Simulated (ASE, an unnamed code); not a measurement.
# Relaxing CsCa2Ta3O10 (P4/mmm) (64 atoms), part 2 of 3

Aim: bring CsCa2Ta3O10 (P4/mmm) (64 atoms) to a nearby minimum of the energy and see what moves.

unnamed code; Kohn-Sham DFT, PBEsol, PAW (set soft_2), plane waves.

The cell: 4 Cs, 8 Ca, 12 Ta and 40 O. Only the Γ point is sampled, in a cell whose shortest periodic width is 8 Å. No spin–orbit coupling is included.

So far. Step 2 (Single point at the start): Neighbours are counted within 2.76 Å (O-Ta), 3.22 Å (O-Ca), 3.68 Å (O-Cs).

**3. Cell and atoms relaxed**

Cell and atoms are freed together, to release stress as well as forces.

input.yaml reads:

```yaml
crystal:
  lattice:
    - [7.7318, 0.0, 0.0]
    - [0.0, 7.7318, 0.0]
    - [0.0, 0.0, 15.2538]
  atoms:
    [... the 64 atom lines of step 2 ...]
kpoints:
  mp_grid: { grid: [1, 1, 1] }
hamiltonian:
  xc: pbesol
scf:
  occupations: { method: gaussian, width: 0.025 }
output:
  forces: true
relax:
  f_tol: 0.03
  max_steps: 200
  cell: {}
```

Command:

```
$ dft run input.yaml --threads 4 --pin off --max-ram 8192MiB --backend cpu --events-out ev --progress --plain --runs-dir out
```

Numbers of over 12 decimals in the logs are rounded to 6 here.

The log of the run:

```text
[...]
Crystal: 64 atoms, lattice volume = 911.883 Å³
Basis set: ecut = 420 eV, 17855 PW (Γ), exchange–correlation on 108×108×216 points (8 copies of the dense FFT grid, shifted against one another)
Bands: 320, of which v1, the nominal top of the filled ones, is band 256 counted from 1 (255 counted from 0)
Symmetry: 1 space group operations
[...]
k-points: 1
[...]
SCF iter   1: F=—  HF=-176885.305146 eV  |F-HF|=—  |Δ(HF+E_count)|=         —  Δρ=1.48e-2  dr2=1.57e0  ethr=1.77e-3  ⟨swp⟩=7.0  Hψ=1468  notcnv=0  defer=36
[...]
SCF iter  11: F=-176884.903729 eV  HF=-176884.903729 eV  |F-HF|=2.49e-8  |Δ(HF+E_count)|=   9.51e-8  Δρ=2.67e-6  dr2=6.08e-8  ethr=1.95e-11  ⟨swp⟩=4.0  Hψ=975  notcnv=0
SCF 1 converged in 11 iterations: F = -176884.903729 eV  dr2 = 6.08e-8
[...]
relax step   1: F+E_penalty+E_count = -176884.90372893 eV  Δ(F+E_penalty+E_count) = +0.000e0 eV  max|allowed force component| = 6.107e0 eV/Å  Δτ_max = 0.0000 Å  P = +7.051 GPa  Ω = 911.883 Å³  (11 SCF iters, dr2 threshold 1.00e-7 eV, accepted)
[... from here on, the SCF cycles and remarks between the steps are left out ...]
relax step   2: F+E_penalty+E_count = -176888.47277899 eV  Δ(F+E_penalty+E_count) = -3.569e0 eV  max|allowed force component| = 1.872e0 eV/Å  Δτ_max = 0.1953 Å  P = -0.696 GPa  Ω = 923.888 Å³  energy of the carried Pulay correction = -4.074e-2 eV  (9 SCF iters, dr2 threshold 6.40e-6 eV, accepted)
relax step   3: F+E_penalty+E_count = -176889.18479449 eV  Δ(F+E_penalty+E_count) = -7.120e-1 eV  max|allowed force component| = 7.679e-1 eV/Å  Δτ_max = 0.1307 Å  P = -0.918 GPa  Ω = 931.408 Å³  energy of the carried Pulay correction = -6.599e-2 eV  (8 SCF iters, dr2 threshold 6.40e-6 eV, accepted)
relax step   4: F+E_penalty+E_count = -176889.92060331 eV  Δ(F+E_penalty+E_count) = -7.358e-1 eV  max|allowed force component| = 9.747e-1 eV/Å  Δτ_max = 0.2000 Å  P = -0.312 GPa  Ω = 922.404 Å³  energy of the carried Pulay correction = -3.574e-2 eV  (8 SCF iters, dr2 threshold 6.40e-6 eV, accepted)
relax step   5: F+E_penalty+E_count = -176890.44364400 eV  Δ(F+E_penalty+E_count) = -5.230e-1 eV  max|allowed force component| = 9.800e-1 eV/Å  Δτ_max = 0.1975 Å  P = -0.006 GPa  Ω = 917.013 Å³  energy of the carried Pulay correction = -1.748e-2 eV  (8 SCF iters, dr2 threshold 6.40e-6 eV, accepted)
relax step   6: F+E_penalty+E_count = -176891.06325350 eV  Δ(F+E_penalty+E_count) = -6.196e-1 eV  max|allowed force component| = 8.597e-1 eV/Å  Δτ_max = 0.1949 Å  P = +0.126 GPa  Ω = 912.881 Å³  energy of the carried Pulay correction = -3.408e-3 eV  (8 SCF iters, dr2 threshold 6.40e-6 eV, accepted)
relax step   7: F+E_penalty+E_count = -176891.60987262 eV  Δ(F+E_penalty+E_count) = -5.466e-1 eV  max|allowed force component| = 6.330e-1 eV/Å  Δτ_max = 0.2000 Å  P = +0.042 GPa  Ω = 909.066 Å³  energy of the carried Pulay correction = +9.638e-3 eV  (8 SCF iters, dr2 threshold 6.40e-6 eV, accepted)
relax step   8: F+E_penalty+E_count = -176892.10737149 eV  Δ(F+E_penalty+E_count) = -4.975e-1 eV  max|allowed force component| = 4.363e-1 eV/Å  Δτ_max = 0.1984 Å  P = -0.082 GPa  Ω = 905.960 Å³  energy of the carried Pulay correction = +2.030e-2 eV  (8 SCF iters, dr2 threshold 6.40e-6 eV, accepted)
relax step   9: F+E_penalty+E_count = -176892.51695495 eV  Δ(F+E_penalty+E_count) = -4.096e-1 eV  max|allowed force component| = 4.690e-1 eV/Å  Δτ_max = 0.2000 Å  P = -0.035 GPa  Ω = 904.324 Å³  energy of the carried Pulay correction = +2.593e-2 eV  (8 SCF iters, dr2 threshold 6.40e-6 eV, accepted)
relax step  10: F+E_penalty+E_count = -176892.75551443 eV  Δ(F+E_penalty+E_count) = -2.386e-1 eV  max|allowed force component| = 5.753e-1 eV/Å  Δτ_max = 0.1952 Å  P = -0.254 GPa  Ω = 904.009 Å³  energy of the carried Pulay correction = +2.702e-2 eV  (8 SCF iters, dr2 threshold 6.40e-6 eV, accepted)
relax step  11: F+E_penalty+E_count = -176892.92805035 eV  Δ(F+E_penalty+E_count) = -1.725e-1 eV  max|allowed force component| = 5.250e-1 eV/Å  Δτ_max = 0.1512 Å  P = -0.025 GPa  Ω = 902.252 Å³  energy of the carried Pulay correction = +3.308e-2 eV  (8 SCF iters, dr2 threshold 6.40e-6 eV, accepted)
relax step  12: F+E_penalty+E_count = -176893.18168107 eV  Δ(F+E_penalty+E_count) = -2.536e-1 eV  max|allowed force component| = 2.354e-1 eV/Å  Δτ_max = 0.1655 Å  P = +0.151 GPa  Ω = 899.316 Å³  energy of the carried Pulay correction = +4.323e-2 eV  (9 SCF iters, dr2 threshold 6.40e-6 eV, accepted)
relax step  13: F+E_penalty+E_count = -176893.31715605 eV  Δ(F+E_penalty+E_count) = -1.355e-1 eV  max|allowed force component| = 2.543e-1 eV/Å  Δτ_max = 0.2000 Å  P = +0.050 GPa  Ω = 899.969 Å³  energy of the carried Pulay correction = +4.097e-2 eV  (9 SCF iters, dr2 threshold 3.46e-6 eV, accepted)
relax step  14: F+E_penalty+E_count = -176893.33034095 eV  Δ(F+E_penalty+E_count) = -1.318e-2 eV  max|allowed force component| = 5.103e-1 eV/Å  Δτ_max = 0.2000 Å  P = +0.136 GPa  Ω = 903.289 Å³  energy of the carried Pulay correction = +2.950e-2 eV  (8 SCF iters, dr2 threshold 4.04e-6 eV, accepted)
relax step  15: F+E_penalty+E_count = -176893.38989918 eV  Δ(F+E_penalty+E_count) = -5.956e-2 eV  max|allowed force component| = 1.639e-1 eV/Å  Δτ_max = 0.0427 Å  P = -0.085 GPa  Ω = 904.111 Å³  energy of the carried Pulay correction = +2.666e-2 eV  (6 SCF iters, dr2 threshold 6.40e-6 eV, accepted)
relax step  16: F+E_penalty+E_count = -176893.47418354 eV  Δ(F+E_penalty+E_count) = -8.428e-2 eV  max|allowed force component| = 2.176e-1 eV/Å  Δτ_max = 0.2000 Å  P = +0.153 GPa  Ω = 903.139 Å³  energy of the carried Pulay correction = +3.002e-2 eV  (9 SCF iters, dr2 threshold 1.68e-6 eV, accepted)
relax step  17: F+E_penalty+E_count = -176893.47634134 eV  Δ(F+E_penalty+E_count) = -2.158e-3 eV  max|allowed force component| = 2.916e-1 eV/Å  Δτ_max = 0.0660 Å  P = +0.056 GPa  Ω = 904.471 Å³  energy of the carried Pulay correction = +2.543e-2 eV  (7 SCF iters, dr2 threshold 2.96e-6 eV, accepted)
relax step  18: F+E_penalty+E_count = -176893.54258242 eV  Δ(F+E_penalty+E_count) = -6.624e-2 eV  max|allowed force component| = 1.368e-1 eV/Å  Δτ_max = 0.2000 Å  P = -0.098 GPa  Ω = 904.858 Å³  energy of the carried Pulay correction = +2.409e-2 eV  (8 SCF iters, dr2 threshold 5.31e-6 eV, accepted)
relax step  19: F+E_penalty+E_count = -176893.55988490 eV  Δ(F+E_penalty+E_count) = -1.730e-2 eV  max|allowed force component| = 4.840e-2 eV/Å  Δτ_max = 0.0813 Å  P = -0.010 GPa  Ω = 904.480 Å³  energy of the carried Pulay correction = +2.540e-2 eV  (8 SCF iters, dr2 threshold 1.17e-6 eV, accepted)
relax step  20: F+E_penalty+E_count = -176893.56219085 eV  Δ(F+E_penalty+E_count) = -2.306e-3 eV  max|allowed force component| = 5.673e-2 eV/Å  Δτ_max = 0.0164 Å  P = +0.055 GPa  Ω = 904.155 Å³  energy of the carried Pulay correction = +2.651e-2 eV  (8 SCF iters, dr2 threshold 1.46e-7 eV, accepted)
relax step  21: F+E_penalty+E_count = -176893.56026670 eV  Δ(F+E_penalty+E_count) = +1.924e-3 eV  max|allowed force component| = 5.492e-2 eV/Å  Δτ_max = 0.0142 Å  P = +0.007 GPa  Ω = 904.808 Å³  energy of the carried Pulay correction = +2.426e-2 eV  (7 SCF iters, dr2 threshold 2.01e-7 eV, accepted)
relax step  22: F+E_penalty+E_count = -176893.56087387 eV  Δ(F+E_penalty+E_count) = -6.072e-4 eV  max|allowed force component| = 4.196e-2 eV/Å  Δτ_max = 0.0313 Å  P = +0.025 GPa  Ω = 904.545 Å³  energy of the carried Pulay correction = +2.517e-2 eV  (8 SCF iters, dr2 threshold 1.88e-7 eV, rejected (line search))
relax step  23: F+E_penalty+E_count = -176893.56132989 eV  Δ(F+E_penalty+E_count) = -1.063e-3 eV  max|allowed force component| = 3.176e-2 eV/Å  Δτ_max = 0.0156 Å  P = -0.003 GPa  Ω = 904.874 Å³  energy of the carried Pulay correction = +2.404e-2 eV  (11 SCF iters, accepted)
relax step  24: F+E_penalty+E_count = -176893.56379902 eV  Δ(F+E_penalty+E_count) = -2.469e-3 eV  max|allowed force component| = 6.893e-3 eV/Å  Δτ_max = 0.0226 Å  P = +0.007 GPa  Ω = 904.303 Å³  energy of the carried Pulay correction = +2.600e-2 eV  (9 SCF iters, dr2 threshold 6.31e-8 eV, accepted)
relax step  25: F+E_penalty+E_count = -176893.54450542 eV  Δ(F+E_penalty+E_count) = +1.929e-2 eV  max|allowed force component| = 6.940e-3 eV/Å  Δτ_max = 0.0000 Å  P = -0.021 GPa  Ω = 904.303 Å³  stress off target by 1.40e-1 GPa  SCF on the basis re-selected at this cell (its energy is not comparable with the rows above)  (7 SCF iters)
relax step  26: F+E_penalty+E_count = -176893.54445392 eV  Δ(F+E_penalty+E_count) = +5.151e-5 eV  max|allowed force component| = 1.140e-2 eV/Å  Δτ_max = 0.0142 Å  P = +0.016 GPa  Ω = 904.592 Å³  energy of the carried Pulay correction = -9.754e-4 eV  (8 SCF iters, dr2 threshold 4.89e-8 eV, accepted)
relax step  27: F+E_penalty+E_count = -176893.54527487 eV  Δ(F+E_penalty+E_count) = -8.210e-4 eV  max|allowed force component| = 1.143e-2 eV/Å  Δτ_max = 0.0000 Å  P = +0.017 GPa  Ω = 904.592 Å³  stress off target by 3.09e-2 GPa  SCF on the basis re-selected at this cell (its energy is not comparable with the rows above)  (5 SCF iters)
basis re-selected at this cell: Δ(F+E_penalty+E_count) = -8.210e-4 eV, ΔP = +0.002 GPa vs the last step (what re-selecting the basis moved, of the pressure what is left beyond the Pulay correction that the steps carried, after the strain that the cell walked since its last selection, [...]
SCF converged after 5 iterations
Free energy (F): -176893.545275 eV
[...]
Internal energy: -176893.545275 eV  (E = F + TS)
E sigma→0 (E₀):  -176893.545275 eV
Fermi energy:    9.048087 eV
[...]
--- Forces (eV/Å), atoms counted from 1 ---
  atom   1  Cs     0.00220182     0.00171220     0.00131945
  atom   2  Ca    -0.00241912    -0.00009279    -0.00337692
  atom   3  Ca    -0.00131312     0.00216371    -0.00044259
  atom   4  Ta    -0.00388409    -0.00929388    -0.00388926
  atom   5  Ta     0.00144387     0.00158178     0.00844145
  atom   6  Ta    -0.00163414    -0.00159584    -0.00672197
  atom   7  O     -0.00105268     0.00084038     0.00120500
  atom   8  O     -0.00235495     0.00044805    -0.00095436
  atom   9  O      0.00050771     0.00237331     0.00151247
  atom  10  O      0.00034884     0.00022685     0.00382285
  atom  11  O     -0.00032053    -0.00077676     0.00268735
  atom  12  O      0.00035392     0.00051011    -0.00279951
  atom  13  O     -0.00214171     0.00020717    -0.00878670
  atom  14  O      0.00353992     0.00150189     0.00601737
[...]
atom  63  O      0.00477780     0.00145258     0.00072064
  atom  64  O     -0.00046823     0.00134584     0.00381815
  max |Σ_I F_I| component: 6.50e-6 eV/Å
--- Stress (GPa, compression-positive) ---
        0.030792       0.000468      -0.001504
        0.000468       0.012695       0.001164
       -0.001504       0.001164       0.007743
  P = ⅓ Tr σ = 0.0171 GPa (0.171 kbar)
--- Relaxed structure (25 steps of the walk, 24 accepted, 2 SCFs on fresh bases) ---
  F+E_penalty+E_count = -176893.54527487 eV   max|allowed force component| = 1.143e-2 eV/Å   (the final SCF, on the basis selected at the relaxed cell)
  cell:  # Å, volume = 904.5920 Å³
    - [7.680824, -9.080667577523e-6, 0.000203871]
    - [-9.080667577523e-6, 7.589327, 0.019155]
    - [0.000402209, 0.037791, 15.518307]
  atoms:
    - { symbol: Cs, position: [0.252318, 0.278473, 0.494679] }
    - { symbol: Ca, position: [0.250515, 0.283029, 0.144441] }
    - { symbol: Ca, position: [0.261041, 0.256873, 0.862021] }
    - { symbol: Ta, position: [0.012287, -0.00715486, 1.001863] }
[...]
- { symbol: O, position: [0.739315, 0.454387, 1.037971] }
```

It took 6.4 min on 4 threads of Arm Neoverse N1, shared host; peak memory 1.2 GiB; 24 min of CPU time.

Step by step (22 of 27):

```tsv
step	energy less that of the first step (eV)	largest force component (eV/Å)	pressure (GPa)	volume (Å³)
1	0.0000	6.1072	7.05	911.88
2	-3.5690	1.8724	-0.70	923.89
3	-4.2811	0.7679	-0.92	931.41
5	-5.5399	0.9800	-0.01	917.01
6	-6.1595	0.8597	0.13	912.88
7	-6.7061	0.6330	0.04	909.07
8	-7.2036	0.4363	-0.08	905.96
10	-7.8518	0.5753	-0.25	904.01
11	-8.0243	0.5250	-0.03	902.25
12	-8.2780	0.2354	0.15	899.32
13	-8.4134	0.2543	0.05	899.97
15	-8.4862	0.1639	-0.09	904.11
16	-8.5705	0.2176	0.15	903.14
17	-8.5726	0.2916	0.06	904.47
18	-8.6389	0.1368	-0.10	904.86
20	-8.6585	0.0567	0.06	904.16
21	-8.6565	0.0549	0.01	904.81
22	-8.6571	0.0420	0.03	904.54
23	-8.6576	0.0318	0.00	904.87
25*	-8.6408	0.0069	-0.02	904.30
26	-8.6407	0.0114	0.02	904.59
27*	-8.6415	0.0114	0.02	904.59
```

Relaxation steps marked * repeat the geometry before them on a plane-wave basis chosen anew for their cell, so energy and pressure can jump there. Other such steps can lie between the rows shown. Relaxation step 22 was tried and not accepted.

```tsv
cell as run	before	after	change
a (Å)	7.732	7.681	-0.7 %
b (Å)	7.732	7.589	-1.8 %
c (Å)	15.254	15.518	+1.7 %
α (°)	90.00	89.72	-0.3 %
volume (Å³/atom)	14.25	14.13	-0.8 %
```

The atoms that moved most (Å, as changes of fractional coordinates times the final cell):

```tsv
atom	dx	dy	dz	length
O31	-0.811	-0.009	-0.165	0.828
O47	-0.690	0.035	0.200	0.719
O16	-0.094	-0.622	0.308	0.700
O32	-0.081	0.305	-0.610	0.687
O48	-0.019	0.614	-0.297	0.683
O64	-0.034	-0.333	0.592	0.680
O59	-0.491	0.267	-0.118	0.572
O27	0.385	0.374	-0.058	0.540
```

The relaxation changed the energy by -135 meV/atom, and atoms moved by 0.34 Å r.m.s., 0.83 Å at most.

**4. Local order after relaxation**

Bonds before and after, by the cutoffs listed below:

```tsv
pair	bonds before	bonds after	mean before (Å)	mean after (Å)	spread before (Å)	spread after (Å)
O-Ta	72	72	1.972	2.023	0.159	0.193
O-Ca	96	74	2.748	2.550	0.164	0.197
O-Cs	32	32	3.187	3.177	0.067	0.230
```

Density 6.73 g/cm³, 14.13 Å³ an atom.

Pair distribution functions g(r), in bins of 0.2 Å:

```tsv
r (Å)	total	O-O	O-Ta	O-Ca	O-Cs	Ta-Ta	Ta-Ca
1.70	0.45	0.00	1.91	0.00	0.00	0.00	0.00
1.90	1.66	0.00	7.11	0.00	0.00	0.00	0.00
2.10	0.83	0.00	3.56	0.00	0.00	0.00	0.00
2.30	0.70	0.00	0.00	4.49	0.00	0.00	0.00
2.50	0.96	0.00	0.95	4.69	0.00	0.00	0.00
2.70	2.23	4.71	0.00	2.48	0.00	0.00	0.00
2.90	1.25	2.77	0.00	1.07	0.00	0.00	0.00
3.10	0.95	1.17	0.00	0.24	5.80	0.00	0.00
3.30	0.77	0.48	0.00	1.23	0.00	0.00	8.35
3.50	0.87	0.44	0.12	0.75	1.41	0.00	8.83
3.70	0.57	0.26	0.23	0.17	0.00	3.58	2.84
3.90	1.05	1.26	0.88	0.00	0.58	4.67	0.00
4.10	0.68	0.43	2.15	0.00	0.00	0.00	0.00
4.30	1.80	1.31	3.38	0.48	1.46	2.12	0.00
4.50	1.40	0.85	1.95	2.47	1.77	0.00	0.00
4.70	1.12	1.12	0.61	3.46	0.00	0.00	0.00
4.90	0.73	0.85	0.44	1.89	0.00	0.00	0.00
5.10	0.97	1.63	0.64	0.87	0.00	0.00	0.00
5.30	0.63	0.98	0.31	0.48	0.00	2.08	0.00
5.50	1.00	1.33	1.04	0.37	0.60	2.03	0.00
5.70	1.48	1.40	2.12	0.77	1.68	2.73	0.00
5.90	1.03	0.71	1.41	0.97	2.07	2.06	0.00
6.10	0.92	1.21	0.59	0.86	1.45	0.00	0.99
6.30	0.86	0.56	0.91	0.88	1.49	0.00	3.76
6.50	0.91	0.71	0.50	0.72	1.71	0.00	5.64
6.70	0.80	0.88	0.43	0.40	0.91	0.00	1.28
6.90	1.17	0.82	1.48	1.27	0.66	3.16	0.46
7.10	1.42	1.54	0.86	2.33	0.54	0.61	1.49
```

Bonds by pair of elements; cutoffs follow the first minimum of g(r), held within bounds set by covalent radii, and pairs that aren't listed don't count as bonded:

```tsv
pair A-B	cutoff (Å)	bonds	mean length (Å)	spread (Å)	shortest (Å)	B about A	A about B
O-Ta	2.76	72	2.02	0.193	1.78	1.8	6
O-Ca	3.12	74	2.55	0.197	2.28	1.85	9.25
O-Cs	3.63	32	3.18	0.23	3.01	0.8	8
```

How many atoms have how many bonded neighbours:

```tsv
element	mean	4	5	6	8	9	11
Ca	9.25	0	0	0	2	4	2
Cs	8	0	0	0	4	0	0
O	4.45	22	18	0	0	0	0
Ta	6	0	0	12	0	0	0
```

Bond angles, per cent of each kind in bins of 5°:

```tsv
angle (°)	O-Ta-O	Ca-O-Ta	O-Cs-O	Ca-O-Ca
60–65	0.0	0.0	7.1	0.0
65–70	0.0	0.0	18.8	0.0
70–75	7.8	0.0	6.2	0.0
75–80	12.2	4.0	7.1	0.0
80–85	11.1	8.1	0.0	0.0
85–90	17.8	9.5	3.6	11.5
90–95	7.8	17.6	0.0	19.2
95–100	3.3	32.4	8.9	11.5
100–105	14.4	12.2	5.4	19.2
105–110	5.6	10.8	0.0	7.7
110–115	0.0	4.0	14.3	3.9
115–120	0.0	1.4	14.3	0.0
120–125	0.0	0.0	0.0	7.7
125–130	0.0	0.0	0.0	0.0
130–135	0.0	0.0	0.0	0.0
135–140	0.0	0.0	0.0	0.0
140–145	0.0	0.0	0.0	0.0
145–150	3.3	0.0	0.0	0.0
150–155	5.6	0.0	0.0	0.0
155–160	2.2	0.0	0.0	15.4
160–165	0.0	0.0	0.0	0.0
165–170	0.0	0.0	4.5	3.9
170–175	2.2	0.0	2.7	0.0
175–180	6.7	0.0	7.1	0.0
```

Bond angles (no mean is given where the spread exceeds 20°):

```tsv
angle	count	mean (°)	spread (°)
O-Ta-O	180	-	-
Ca-O-Ta	148	96.5	8.6
O-Cs-O	112	-	-
Ca-O-Ca	52	-	-
```

Bond length by coordination (bonds to H left out):

```tsv
element	coordination	atoms	mean bond length (Å)
Ca	8	2	2.46
Ca	9	4	2.52
Ca	11	2	2.66
O	4	22	2.26
O	5	18	2.64
```

For some of the pairs, g(r) has its first main peak near 2.77 Å (O-O), 1.97 Å (O-Ta), 2.40 Å (O-Ca), 3.05 Å (O-Cs), 3.81 Å (Ta-Ta) and 3.41 Å (Ta-Ca). With the cutoffs above, 50 % of Ca atoms have 9, all Cs atoms have 8, 55 % of O atoms have 4 and all Ta atoms have 6 bonded neighbours.

[end of part 2 of 3]

[Logs are printed without paths, hosts, clocks, repeated set-up lines and the standing remarks that a program may print on its own settings, such as how far it seeks lower states.]

[Hosts, paths, dates, database ids (printed as entryN), source tags and the programs' standing remarks are cut or masked in the printed files.]
